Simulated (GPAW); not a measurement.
# S K edge of SiS2 (I-42d): cell size and cost

How large a supercell does the S K edge of SiS2 (I-42d) need, and what does it cost? The absorber has 2 Si at 2.13 Å (bent, 109°, site symmetry 2).

The runs were made apart and are set side by side; the one with the holes farthest apart serves as the reference. All curves get a further Gaussian of 1.5 eV full width, so that line shapes and meshes matter less.

## (1) Cost and result by level

| run | hole distance (Å) | k mesh | core time | raw zero (eV) | zero less the added terms (eV) | r.m.s. from the reference after the best shift (%) |
| --- | --- | --- | --- | --- | --- | --- |
| GPAW LDA, 6 atoms | 5.4 | 5×5×5 | 7 min | 2475.0 | 2458.2 | 5 |
| GPAW LDA, 24 atoms | 7.7 | 2×2×2 | 37 min | 2475.2 | 2458.4 | - |

Times are from shared hosts. The zero: total-energy differences plus the lowest empty eigenvalue of the charged cell, less 16.8 eV, the free-atom term for the hole's spin; LDA puts this hole about 9 eV below PBE, itself good to a few eV.

```csv
E (eV),"GPAW LDA, 6 atoms","GPAW LDA, 24 atoms"
-2.00,0.00,0.01
-1.25,0.08,0.18
-0.50,0.54,0.90
0.25,1.46,1.81
1.00,1.80,1.73
1.75,1.37,1.20
2.50,1.09,0.95
3.25,0.98,0.90
4.00,0.89,0.89
4.75,0.92,0.94
5.50,0.99,1.01
6.25,1.05,1.08
7.00,1.07,1.11
7.75,1.00,1.00
8.50,0.87,0.86
9.25,0.78,0.79
10.00,0.77,0.79
10.75,0.79,0.80
11.50,0.82,0.82
12.25,0.86,0.84
13.00,0.87,0.83
13.75,0.87,0.83
14.50,0.87,0.87
15.25,0.89,0.95
16.00,0.91,1.01
16.75,0.93,1.01
17.50,0.93,0.96
18.25,0.92,0.90
19.00,0.90,0.86
19.75,0.89,0.84
20.50,0.86,0.81
21.25,0.83,0.79
22.00,0.80,0.78
22.75,0.78,0.77
23.50,0.76,0.76
24.25,0.74,0.76
25.00,0.73,0.76
25.75,0.72,0.76
26.50,0.72,0.76
27.25,0.71,0.74
28.00,0.71,0.72
28.75,0.71,0.70
29.50,0.71,0.69
```

## (2) Reading

The smallest cell differs from the reference by 5 % r.m.s. after a shift of 0.4 eV at 0.19 of its cost, so it already gives the shape. Its highest intensity below 16 eV lies at 0.8 eV against 0.5 eV. Whether the reference itself is converged wasn't tested.

 Lifetime broadening is put in by hand, and intensities beyond about 20 eV depend on it. Meshes are coarse enough for small ripples in SiS2 (I-42d) and SiS2 (I-42d). Some cells keep the holes under 6.5 Å apart, so shapes are probably not fully converged. The structures are entries of the Crystallography Open Database, used as given.

Wall times in the study that this comes from, which may hold more runs than are used here (GPAW, LDA, SiS2, cutoff 430 eV), on shared hosts:

| run | atoms | k-mesh | spectrum's k-mesh | empty bands | core hole | hardware | runs | wall time |
| --- | --- | --- | --- | --- | --- | --- | --- | --- |
| SCF | 6 | 5×5×5 | – | – | – | 4 MPI ranks of Arm Neoverse V1 | 1 | 23 s |
| SCF | 24 | 2×2×2 | – | – | – | 4 MPI ranks of Arm Neoverse V1 | 1 | 58 s |
| core-level spectrum | 24 | 2×2×2 | 2×2×2 | 306 | FCH | 4 MPI ranks of Arm Neoverse V1 | 1 | 9.1 min |
| SCF | 6 | 3×3×3 | – | – | – | 4 MPI ranks of Arm Neoverse V1 | 1 | 8.3 s |
| SCF | 6 | 5×5×5 | – | – | – | 2 MPI ranks of Arm Neoverse V1 | 1 | 40 s |
| SCF | 6 | 4×4×4 | – | – | – | 2 MPI ranks of Arm Neoverse V1 | 4 | 25 to 27 s each |
| core-level spectrum | 6 | 4×4×4 | 5×5×5 | 79 | FCH | 2 MPI ranks of Arm Neoverse V1 | 1 | 3.5 min |

[Logs are printed without paths, hosts, clocks, repeated set-up lines and the standing remarks that a program may print on its own settings, such as how far it seeks lower states.]

[Hosts, paths, dates, database ids (printed as entryN), source tags and the programs' standing remarks are cut or masked in the printed files.]
